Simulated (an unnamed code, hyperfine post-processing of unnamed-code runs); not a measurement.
# NaVPO5: working out a paramagnetic 31P shift

A spin-polarised calculation (DFT, r2SCAN, plane-wave PAW, default files (PAW set soft_2), collinear spin, scalar-relativistic; the unnamed code) with all V moments parallel (S = 0.5 each) puts a spin density ρ↑ − ρ↓ of 0.1407 e/Å³, counted along the moments, at one P nucleus (4 V through links of 126 to 132° (2), 140° (1) and 150° (1)). Take g = 2, spin-only moments and Θ = 0 K (a pure Curie law); γ/2π of 31P is 17.2515 MHz/T.

**Task.** Find the contact field, the hyperfine constant and the contact shift at 298 K and 290 K, supposing that the crystal is a paramagnet with these local moments at both.

1. A spin density ρ_s carries a moment density μB ρ_s, and the contact field is B_c = (2μ₀/3) μB ρ_s. For 1 e/Å³ that is 7.769 T, so B_c = 1.093 T.

2. With H = A S·I summed over the ions, A = γB_c/(2πS) = 17.2515 × 1.093 / 0.5 = 37.7 MHz.

3. In a field B0 the paramagnet reaches only a fraction of saturation, M/M_sat = g μB (S + 1) B0 / [3 k_B (T − Θ)]. At 298 K this is 2.2541e-03 per tesla, or 0.530 % at 2.35 T.

4. The shift is that fraction of B_c over B0, so B0 drops out: δ = 1.093 × 2.2541e-03 × 10⁶ = 2460 ppm at 298 K.

5. At 290 K it scales by (298 − Θ)/(290 − Θ) = 1.028, to 2530 ppm.

6. The sign says that the spin at the nucleus is parallel to the V moments, as where half-filled orbitals delocalise onto the site. Over this level and the 2 others of the session's ladder with the same moment and an open gap (any hybrids aside), the field runs from 0.999 to 1.33 T. Orbital and pseudocontact parts are not included.

Cost of the run (unnamed code, SCF and fields at the nuclei, r2SCAN, spin-polarised, NaVPO5, 32 atoms, k-mesh 4×3×4, cutoff 500 eV): 3.5 min of wall time on 4 threads of Intel Xeon at 2.80GHz (Skylake/Cascade Lake), shared host.

[Hosts, paths, dates, database ids (printed as entryN), source tags and the programs' standing remarks are cut or masked in the printed files.]
